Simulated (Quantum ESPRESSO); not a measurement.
# BaF2 (Frankdicksonite): zone-centre phonons, part 3 of 4

Aim: the zone-centre modes of BaF2 (Frankdicksonite).

Quantum ESPRESSO 7.5; DFT LDA, scalar-relativistic, plane waves, JTH PAW pseudopotentials.

So far. Step 6 (Modes with the sum rule): The rule moves no optical mode by more than 0.1 cm⁻¹. Step 7 (Modes along a direction of q (1 0 0)): The field moves one mode, from 204 to 351 cm⁻¹; the others stay.

## Step 9: Zone-centre response, volume × 0.94

It starts from a fresh copy of the ground state of step 8.

The input, ph.in:

```
phonons
 &inputph
    prefix='x',
    outdir='./tmp',
    fildyn='s.dyn',
    tr2_ph=1.0d-18,
    epsil=.true.,
 /
0.000000000000 0.000000000000 0.000000000000
```

Launch:

```
> OMP_NUM_THREADS=1 mpirun -n 4 ph.x -nk 4 -in ph.in > ph.out
```

The program printed:

```text
[banners, grids, parts of the stress and lines that vanish by symmetry left out]
[banner, memory and clock lines left out]
Program PHONON v.7.5

     ./tmp/x.save/

     file Ba.upf: wavefunction(s)  5S 6S 5P 0P 5D 0D renormalized
     file F.upf: wavefunction(s)  0S 2P 0P renormalized

     IMPORTANT: XC functional enforced from input :
     Exchange-correlation= PW
                           (   1   4   0   0   0   0   0)
     Any further DFT definition will be discarded
     Please, verify this is what you really want

     G-vector sticks info

     Check: negative core charge=   -0.000001

     negative rho (up, down):  5.181E-02 0.000E+00
     Reading collected, re-writing distributed wavefunctions in ./tmp/

     Number and degeneracy of irreps per q-point
       N         xq(1)         xq(2)         xq(3)   N irreps
       1   0.000000000   0.000000000   0.000000000       3
        3   3   3

     Calculation of q =    0.0000000   0.0000000   0.0000000

     phonons

     bravais-lattice index     =            0
     lattice parameter (alat)  =       7.9570  a.u.
     unit-cell volume          =     356.2373 (a.u.)^3
     number of atoms/cell      =            3
     number of atomic types    =            2
     kinetic-energy cut-off    =      60.0000  Ry
     charge density cut-off    =     480.0000  Ry
     convergence threshold     =      1.0E-18
     beta                      =       0.7000
     number of iterations used =            4
     Exchange-correlation= PW
                           (   1   4   0   0   0   0   0)

     celldm(1)=    7.95704  celldm(2)=    0.00000  celldm(3)=    0.00000
     celldm(4)=    0.00000  celldm(5)=    0.00000  celldm(6)=    0.00000

     crystal axes: (cart. coord. in units of alat)
               a(1) = ( -0.7071  0.0000  0.7071 )
               a(2) = (  0.0000  0.7071  0.7071 )
               a(3) = ( -0.7071  0.7071  0.0000 )

     reciprocal axes: (cart. coord. in units 2 pi/alat)
               b(1) = ( -0.7071 -0.7071  0.7071 )
               b(2) = (  0.7071  0.7071  0.7071 )
               b(3) = ( -0.7071  0.7071 -0.7071 )

     Atoms inside the unit cell:

     Cartesian axes

     site n.  atom      mass           positions (alat units)
        1  Ba    137.3270   tau(    1) = (    0.00000    0.00000    0.00000  )
        2  F      18.9984   tau(    2) = (   -1.06066    1.06066    1.06066  )
        3  F      18.9984   tau(    3) = (   -0.35355    0.35355    0.35355  )

     Computing dynamical matrix for
                    q = (   0.0000000   0.0000000   0.0000000 )

     49 Sym.Ops. (with q -> -q+G )

     G cutoff =  769.8116  (  63279 G-vectors)     FFT grid: ( 60, 60, 60)
     G cutoff =  384.9058  (  22227 G-vectors)  smooth grid: ( 40, 40, 40)
     number of k points=    29
                       cart. coord. in units 2pi/alat
        k(    1) = (   0.0000000   0.0000000   0.0000000), wk =   0.0039062
        k(    2) = (  -0.0883883   0.0883883  -0.0883883), wk =   0.0312500
        k(    3) = (  -0.1767767   0.1767767  -0.1767767), wk =   0.0312500
        [... further k-points left out ...]

     PseudoPot. # 1 for Ba read from file:
     ./pseudo/Ba.upf
     Pseudo is Projector augmented-wave + core cor, Zval = 10.0
     Shape of augmentation charge: SINC**2
     Using radial grid of 1099 points,  6 beta functions with:
                l(1) =   0
                l(2) =   0
                l(3) =   1
                l(4) =   1
                l(5) =   2
                l(6) =   2
     Q(r) pseudized with 0 coefficients

     PseudoPot. # 2 for F  read from file:
     ./pseudo/F.upf
     Pseudo is Projector augmented-wave + core cor, Zval =  7.0
     Shape of augmentation charge: SINC**2
     Using radial grid of  953 points,  4 beta functions with:
                l(1) =   0
                l(2) =   0
                l(3) =   1
                l(4) =   1
     Q(r) pseudized with 0 coefficients

     Mode symmetry, O_h (m-3m)  point group:

     Electric field:
     Dielectric constant
     Born effective charges as d Force / d E

     Atomic displacements:
     There are    3 irreducible representations

     Representation     1      3 modes -  To be done

     Representation     2      3 modes -  To be done

     Representation     3      3 modes -  To be done

     Alpha used in Ewald sum =   2.8000

     negative rho (up, down):  5.181E-02 0.000E+00

     Electric Fields Calculation

      iter #   1   av.it.:   5.5
      thresh= 1.000E-02 alpha_mix =  0.700 |ddv_scf|^2 =  2.518E-08

      iter #   2   av.it.:  10.6
      thresh= 1.587E-05 alpha_mix =  0.700 |ddv_scf|^2 =  1.819E-09

      iter #   3   av.it.:  10.5
      thresh= 4.264E-06 alpha_mix =  0.700 |ddv_scf|^2 =  1.060E-11

      iter #   4   av.it.:  10.6
      thresh= 3.256E-07 alpha_mix =  0.700 |ddv_scf|^2 =  3.333E-13

      iter #   5   av.it.:  10.4
      thresh= 5.773E-08 alpha_mix =  0.700 |ddv_scf|^2 =  3.168E-15

      iter #   6   av.it.:  10.6
      thresh= 5.629E-09 alpha_mix =  0.700 |ddv_scf|^2 =  6.911E-18

      iter #   7   av.it.:  10.8
      thresh= 2.629E-10 alpha_mix =  0.700 |ddv_scf|^2 =  1.624E-19

     End of electric fields calculation

          Dielectric constant in cartesian axis

          (       2.505279741      -0.000000000       0.000000000 )
          (      -0.000000000       2.505279741      -0.000000000 )
          (       0.000000000      -0.000000000       2.505279741 )

          Effective charges (d Force / dE) in cartesian axis without acoustic sum rule applied (asr)

           atom    1  Ba    Mean Z*:        2.64786
      Ex  (        2.64786        0.00000       -0.00000 )
      Ey  (        0.00000        2.64786        0.00000 )
      Ez  (       -0.00000        0.00000        2.64786 )
           atom    2  F     Mean Z*:       -1.31926
      Ex  (       -1.31926        0.00000       -0.00000 )
      Ey  (        0.00000       -1.31926        0.00000 )
      Ez  (       -0.00000        0.00000       -1.31926 )
           atom    3  F     Mean Z*:       -1.31926
      Ex  (       -1.31926        0.00000       -0.00000 )
      Ey  (        0.00000       -1.31926        0.00000 )
      Ez  (       -0.00000       -0.00000       -1.31926 )

          Effective charges Sum: Mean:        0.00933
              0.00933        0.00000       -0.00000
              0.00000        0.00933        0.00000
             -0.00000        0.00000        0.00933

          Effective charges (d Force / dE) in cartesian axis with asr applied:
           atom    1  Ba    Mean Z*:        2.64475
      E*x (        2.64475        0.00000       -0.00000 )
      E*y (        0.00000        2.64475       -0.00000 )
      E*z (       -0.00000       -0.00000        2.64475 )
           atom    2  F     Mean Z*:       -1.32237
      E*x (       -1.32237       -0.00000        0.00000 )
      E*y (       -0.00000       -1.32237        0.00000 )
      E*z (        0.00000        0.00000       -1.32237 )
           atom    3  F     Mean Z*:       -1.32237
      E*x (       -1.32237       -0.00000        0.00000 )
      E*y (       -0.00000       -1.32237       -0.00000 )
      E*z (        0.00000       -0.00000       -1.32237 )

     Representation #   1 modes #   1   2   3

     Self-consistent Calculation

      iter #   1   av.it.:   5.8
      thresh= 1.000E-02 alpha_mix =  0.700 |ddv_scf|^2 =  2.991E-07

      iter #   2   av.it.:  10.8
      thresh= 5.469E-05 alpha_mix =  0.700 |ddv_scf|^2 =  1.885E-09

      iter #   3   av.it.:  10.7
      thresh= 4.341E-06 alpha_mix =  0.700 |ddv_scf|^2 =  5.699E-12

      iter #   4   av.it.:  11.0
      thresh= 2.387E-07 alpha_mix =  0.700 |ddv_scf|^2 =  5.528E-14

      iter #   5   av.it.:  10.7
      thresh= 2.351E-08 alpha_mix =  0.700 |ddv_scf|^2 =  1.403E-16

      iter #   6   av.it.:  10.8
      thresh= 1.184E-09 alpha_mix =  0.700 |ddv_scf|^2 =  1.365E-18

      iter #   7   av.it.:  10.7
      thresh= 1.168E-10 alpha_mix =  0.700 |ddv_scf|^2 =  1.726E-20

     End of self-consistent calculation

     Convergence has been achieved

     Representation #   2 modes #   4   5   6

     Self-consistent Calculation

[...]
End of self-consistent calculation

     Convergence has been achieved

     Representation #   3 modes #   7   8   9

     Self-consistent Calculation

      iter #   1   av.it.:   5.2
      thresh= 1.000E-02 alpha_mix =  0.700 |ddv_scf|^2 =  7.028E-08

      iter #   2   av.it.:  10.8
      thresh= 2.651E-05 alpha_mix =  0.700 |ddv_scf|^2 =  4.105E-09

      iter #   3   av.it.:  10.8
      thresh= 6.407E-06 alpha_mix =  0.700 |ddv_scf|^2 =  4.054E-11

      iter #   4   av.it.:  10.8
      thresh= 6.367E-07 alpha_mix =  0.700 |ddv_scf|^2 =  3.989E-13

      iter #   5   av.it.:  10.9
      thresh= 6.315E-08 alpha_mix =  0.700 |ddv_scf|^2 =  1.883E-15

      iter #   6   av.it.:  10.9
      thresh= 4.340E-09 alpha_mix =  0.700 |ddv_scf|^2 =  2.040E-17

      iter #   7   av.it.:  10.9
      thresh= 4.517E-10 alpha_mix =  0.700 |ddv_scf|^2 =  2.120E-19

     End of self-consistent calculation

     Convergence has been achieved

     Number of q in the star =    1
     List of q in the star:
          1   0.000000000   0.000000000   0.000000000

          Dielectric constant in cartesian axis

          (       2.505279741      -0.000000000       0.000000000 )
          (      -0.000000000       2.505279741      -0.000000000 )
          (       0.000000000      -0.000000000       2.505279741 )

          Effective charges (d Force / dE) in cartesian axis without acoustic sum rule applied (asr)

           atom    1  Ba    Mean Z*:        2.64786
      Ex  (        2.64786        0.00000       -0.00000 )
      Ey  (        0.00000        2.64786        0.00000 )
      Ez  (       -0.00000        0.00000        2.64786 )
           atom    2  F     Mean Z*:       -1.31926
      Ex  (       -1.31926        0.00000       -0.00000 )
      Ey  (        0.00000       -1.31926        0.00000 )
      Ez  (       -0.00000        0.00000       -1.31926 )
           atom    3  F     Mean Z*:       -1.31926
      Ex  (       -1.31926        0.00000       -0.00000 )
      Ey  (        0.00000       -1.31926        0.00000 )
      Ez  (       -0.00000       -0.00000       -1.31926 )

          Effective charges Sum: Mean:        0.00933
              0.00933        0.00000       -0.00000
              0.00000        0.00933        0.00000
             -0.00000        0.00000        0.00933

          Effective charges (d Force / dE) in cartesian axis with asr applied:
           atom    1  Ba    Mean Z*:        2.64475
      E*x (        2.64475        0.00000       -0.00000 )
      E*y (        0.00000        2.64475       -0.00000 )
      E*z (       -0.00000       -0.00000        2.64475 )
           atom    2  F     Mean Z*:       -1.32237
      E*x (       -1.32237       -0.00000        0.00000 )
      E*y (       -0.00000       -1.32237        0.00000 )
      E*z (        0.00000        0.00000       -1.32237 )
           atom    3  F     Mean Z*:       -1.32237
      E*x (       -1.32237       -0.00000        0.00000 )
      E*y (       -0.00000       -1.32237       -0.00000 )
      E*z (        0.00000       -0.00000       -1.32237 )

     Diagonalizing the dynamical matrix

     q = (    0.000000000   0.000000000   0.000000000 )

 **************************************************************************
     freq (    1) =       0.061460 [THz] =       2.050075 [cm-1]
     freq (    2) =       0.061460 [THz] =       2.050075 [cm-1]
     freq (    3) =       0.061460 [THz] =       2.050075 [cm-1]
     freq (    4) =       7.127106 [THz] =     237.734660 [cm-1]
     freq (    5) =       7.127106 [THz] =     237.734660 [cm-1]
     freq (    6) =       7.127106 [THz] =     237.734660 [cm-1]
     freq (    7) =       8.654733 [THz] =     288.690804 [cm-1]
     freq (    8) =       8.654733 [THz] =     288.690804 [cm-1]
     freq (    9) =       8.654733 [THz] =     288.690804 [cm-1]
 **************************************************************************

     Mode symmetry, O_h (m-3m)  point group:

     freq (   1-   3) =          2.1  [cm-1]   --> T_1u G_15  G_4- I
     freq (   4-   6) =        237.7  [cm-1]   --> T_1u G_15  G_4- I
     freq (   7-   9) =        288.7  [cm-1]   --> T_2g G_25' G_5+ R
```

Run time: 2.8 min. Hardware: 4 MPI ranks of Intel Xeon Platinum 8488C (Sapphire Rapids), shared host; 11 min of CPU time.

Read from the output:

| Quantity | Value |
| --- | --- |
| miss of the charge sum rule | 0.009340 e |
| largest acoustic frequency at the zone centre before the sum rule | 2.05 cm⁻¹ |
| highest optical zone-centre mode (no LO-TO term) | 288.7 cm⁻¹ |
| lowest optical zone-centre mode | 237.7 cm⁻¹ |
| mean high-frequency dielectric constant | 2.505 |
| largest Born charge in size (third of the trace) | 2.648 e |

Born charge (rows field, columns displacement), before the sum rule (e), principal values of the symmetric part by kind of site:

| atom | atoms with these values | low | middle | high | mean |
| --- | --- | --- | --- | --- | --- |
| Ba1 | 1 | 2.65 | 2.65 | 2.65 | 2.65 |
| F2 | 2 | -1.32 | -1.32 | -1.32 | -1.32 |

In full for Ba1:

```
2.65 0.00 0.00
0.00 2.65 0.00
0.00 0.00 2.65
```

High-frequency dielectric tensor:

```
2.51 0.00 0.00
0.00 2.51 0.00
0.00 0.00 2.51
```

The highest optical mode without the LO-TO term lies at 288.7 cm⁻¹, and the lowest at 237.7 cm⁻¹.

## Step 10: Self-consistent run for the response, volume × 0.97

The input, scf.in:

```
 &control
    calculation='scf',
    prefix='x',
    outdir='./tmp',
    pseudo_dir='./pseudo',
    tprnfor=.true.,
    tstress=.true.,
 /
 &system
    ibrav=0,
    nat=3,
    ntyp=2,
    ecutwfc=60.0,
    ecutrho=480.0,
    occupations='fixed',
    nbnd=14,
 /
 &electrons
    conv_thr=1.0d-12,
    mixing_beta=0.7,
    electron_maxstep=100,
 /
ATOMIC_SPECIES
 Ba    137.3270  Ba.upf
 F      18.9984  F.upf
CELL_PARAMETERS angstrom
    -3.008746270    0.000000000    3.008746270
     0.000000000    3.008746270    3.008746270
    -3.008746270    3.008746270    0.000000000
ATOMIC_POSITIONS crystal
 Ba     0.000000000   0.000000000   0.000000000
 F      0.750000000   0.750000000   0.750000000
 F      0.250000000   0.250000000   0.250000000
K_POINTS automatic
 8 8 8 0 0 0
```

Launch:

```
> OMP_NUM_THREADS=1 mpirun -n 4 pw.x -nk 4 -in scf.in > scf.out
```

The program printed:

```text
[banners, grids, parts of the stress and lines that vanish by symmetry left out]
[banner, memory and clock lines left out]
Program PWSCF v.7.5

[...]
kinetic-energy cutoff     =      60.0000  Ry
     charge density cutoff     =     480.0000  Ry
     scf convergence threshold =      1.0E-12
[...]
Exchange-correlation= SLA PW NOGX NOGC
                           (   1   4   0   0   0   0   0)
[...]
48 Sym. Ops., with inversion, found
[...]
number of k points=    29
[...]
End of self-consistent calculation
[...]
highest occupied, lowest unoccupied level (ev):     3.7419   10.4923
!    total energy              =    -540.64082438 Ry
[...]
convergence has been achieved in  13 iterations
[...]
atom    1 type  1   force =     0.00000000   -0.00000000    0.00000000
     atom    2 type  2   force =    -0.00000000    0.00000000   -0.00000000
     atom    3 type  2   force =     0.00000000   -0.00000000    0.00000000
     Total force =     0.000000     Total SCF correction =     0.000000
[...]
total   stress  (Ry/bohr**3)                   (kbar)     P=       18.37
[...]
XML data file, charge density, pseudopotentials, collected wavefunctions
```

It took 14 s on 4 MPI ranks.

This step gave:

* volume per atom: 18.16 Å³
* pressure: 1.837 GPa
* gap on the k-mesh: 6.750 eV

## Step 11: Linear response at Γ, volume × 0.97

It starts from a fresh copy of the ground state of step 10.

ph.in is that of step 9.

Launch:

```
> OMP_NUM_THREADS=1 mpirun -n 4 ph.x -nk 4 -in ph.in > ph.out
```

The program printed:

```text
[banners, grids, parts of the stress and lines that vanish by symmetry left out]
[banner, memory and clock lines left out]
Program PHONON v.7.5

[...]
Exchange-correlation= PW
                           (   1   4   0   0   0   0   0)
[...]
kinetic-energy cut-off    =      60.0000  Ry
     charge density cut-off    =     480.0000  Ry
     convergence threshold     =      1.0E-18
[...]
Exchange-correlation= PW
                           (   1   4   0   0   0   0   0)
[...]
q = (   0.0000000   0.0000000   0.0000000 )
     49 Sym.Ops. (with q -> -q+G )
     G cutoff =  786.1046  (  65427 G-vectors)     FFT grid: ( 60, 60, 60)
     G cutoff =  393.0523  (  23049 G-vectors)  smooth grid: ( 40, 40, 40)
     number of k points=    29
[...]
Mode symmetry, O_h (m-3m)  point group:
[...]
Dielectric constant
[...]
End of electric fields calculation
          Dielectric constant in cartesian axis
[...]
Effective charges Sum: Mean:        0.00936
[...]
Effective charges (d Force / dE) in cartesian axis with asr applied:
           atom    1  Ba    Mean Z*:        2.62179
[...]
atom    2  F     Mean Z*:       -1.31089
[...]
atom    3  F     Mean Z*:       -1.31089
[...]
q = (    0.000000000   0.000000000   0.000000000 )
[...]
freq (    1) =       0.056813 [THz] =       1.895092 [cm-1]
     freq (    2) =       0.056813 [THz] =       1.895092 [cm-1]
     freq (    3) =       0.056813 [THz] =       1.895092 [cm-1]
     freq (    4) =       6.614123 [THz] =     220.623395 [cm-1]
     freq (    5) =       6.614123 [THz] =     220.623395 [cm-1]
     freq (    6) =       6.614123 [THz] =     220.623395 [cm-1]
     freq (    7) =       8.207511 [THz] =     273.773108 [cm-1]
     freq (    8) =       8.207511 [THz] =     273.773108 [cm-1]
     freq (    9) =       8.207511 [THz] =     273.773108 [cm-1]
[...]
Mode symmetry, O_h (m-3m)  point group:
     freq (   1-   3) =          1.9  [cm-1]   --> T_1u G_15  G_4- I
     freq (   4-   6) =        220.6  [cm-1]   --> T_1u G_15  G_4- I
     freq (   7-   9) =        273.8  [cm-1]   --> T_2g G_25' G_5+ R
```

Elapsed: 3 min, on 4 MPI ranks; 12 min of CPU time.

Numbers from this step:

```yaml
miss_of_the_charge_sum_rule: 0.009350 e
largest_acoustic_frequency_at_the_zone_centre_before_the_sum_rule: 1.9 cm⁻¹
highest_optical_zone_centre_mode_no_lo_to_term: 273.8 cm⁻¹
lowest_optical_zone_centre_mode: 220.6 cm⁻¹
mean_high_frequency_dielectric_constant: 2.472
largest_born_charge_in_size_third_of_the_trace: 2.625 e
```

Born charge (rows field, columns displacement), before the sum rule (e), principal values of the symmetric part by kind of site:

| atom | atoms with these values | low | middle | high | mean |
| --- | --- | --- | --- | --- | --- |
| Ba1 | 1 | 2.62 | 2.62 | 2.62 | 2.62 |
| F2 | 2 | -1.31 | -1.31 | -1.31 | -1.31 |

In full for F2:

```
-1.31  0.00  0.00
 0.00 -1.31  0.00
 0.00  0.00 -1.31
```

The highest optical mode without the LO-TO term lies at 273.8 cm⁻¹, -14.9 from the run before, and the lowest at 220.6 cm⁻¹.

## Step 12: Self-consistent run for the response, volume × 1.03

scf.in, as its differences from that of step 10:

```diff
@@ -26,5 +26,5 @@
 CELL_PARAMETERS angstrom
-    -3.008746270    0.000000000    3.008746270
-     0.000000000    3.008746270    3.008746270
-    -3.008746270    3.008746270    0.000000000
+    -3.069545403    0.000000000    3.069545403
+     0.000000000    3.069545403    3.069545403
+    -3.069545403    3.069545403    0.000000000
 ATOMIC_POSITIONS crystal
```

Launch:

```
> OMP_NUM_THREADS=1 mpirun -n 4 pw.x -nk 4 -in scf.in > scf.out
```

The program printed:

```text
[banners, grids, parts of the stress and lines that vanish by symmetry left out]
[banner, memory and clock lines left out]
Program PWSCF v.7.5

[...]
kinetic-energy cutoff     =      60.0000  Ry
     charge density cutoff     =     480.0000  Ry
     scf convergence threshold =      1.0E-12
[...]
Exchange-correlation= SLA PW NOGX NOGC
                           (   1   4   0   0   0   0   0)
[...]
48 Sym. Ops., with inversion, found
[...]
number of k points=    29
[...]
End of self-consistent calculation
[...]
highest occupied, lowest unoccupied level (ev):     3.1158    9.6284
!    total energy              =    -540.64104991 Ry
[...]
convergence has been achieved in  15 iterations
[...]
atom    1 type  1   force =     0.00000000    0.00000000    0.00000000
     atom    2 type  2   force =    -0.00000000   -0.00000000    0.00000000
     atom    3 type  2   force =     0.00000000    0.00000000   -0.00000000
     Total force =     0.000000     Total SCF correction =     0.000000
[...]
total   stress  (Ry/bohr**3)                   (kbar)     P=      -24.26
[...]
XML data file, charge density, pseudopotentials, collected wavefunctions
```

Wall time 15 s (4 MPI ranks).

Numbers from this step:

```
volume per atom   : 19.28 Å³
pressure          : -2.426 GPa
gap on the k-mesh : 6.513 eV
```

[end of part 3 of 4]

[Host names and launcher messages were left out of these logs when they were recorded.]

[Logs are printed without paths, hosts, clocks, repeated set-up lines and the standing remarks that a program may print on its own settings, such as how far it seeks lower states.]

[Hosts, paths, dates, database ids (printed as entryN), source tags and the programs' standing remarks are cut or masked in the printed files.]
